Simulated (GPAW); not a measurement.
Entries from a set of simulations; values are calculated unless marked as measured.

```xyz
4
Lattice="3.865 0.000 0.000 0.000 3.865 0.000 0.000 0.000 5.456" Properties=species:S:1:pos:R:3 pbc="T T T" subject="Quasiparticle gap of AlGaP2 (P-4m2) in GPAW" method="DFT, LDA, plane waves, PAW (and 1 further level or step)" program="GPAW 26.7.0" settings_of_one_run="cutoff 450 eV, GPAW PAW setups 1.2.1 data release, 4×4×2 k-mesh, nbands 142" cost="3 runs, 48 s in all on 4 MPI ranks of Arm Neoverse V1, shared host (the runs of this entry)" notes="The cell and positions are those that the Materials Project relaxed with its own functionals (PBE, PBE+U or r2SCAN), kept fixed. Limits: no spin-orbit coupling. Bands and cutoff are finite, so the gap is not at the basis limit. The miss can reach some tenths of an eV and take either sign; the mesh is an error of its own. The 4×4×2 mesh is coarse for this cell, which bears on the long-range parts of exchange and screening." lda_gap="1.49 eV, indirect" g0w0_gap_on_the_mesh="2.06 eV" gw_settings="4×4×2 mesh, 132 bands, screening to 80 eV, Godby-Needs plasmon pole" known_limits="not at the basis limit; no spin-orbit coupling; coarse k mesh"
Al    1.933    1.933    2.728
Ga    0.000    0.000    0.000
P     0.000    1.933    1.366
P     1.933    0.000    4.090
```

[Paths, hosts, dates, memory and timing lines, banners, echoed tables and standing remarks are left out of the program output.]

[Logs are printed without paths, hosts, clocks, repeated set-up lines and the standing remarks that a program may print on its own settings, such as how far it seeks lower states.]

[Runs of the session that timed out or met a known fault of the program may be left out.]

[Hosts, paths, dates, database ids (printed as entryN), source tags and the programs' standing remarks are cut or masked in the printed files.]
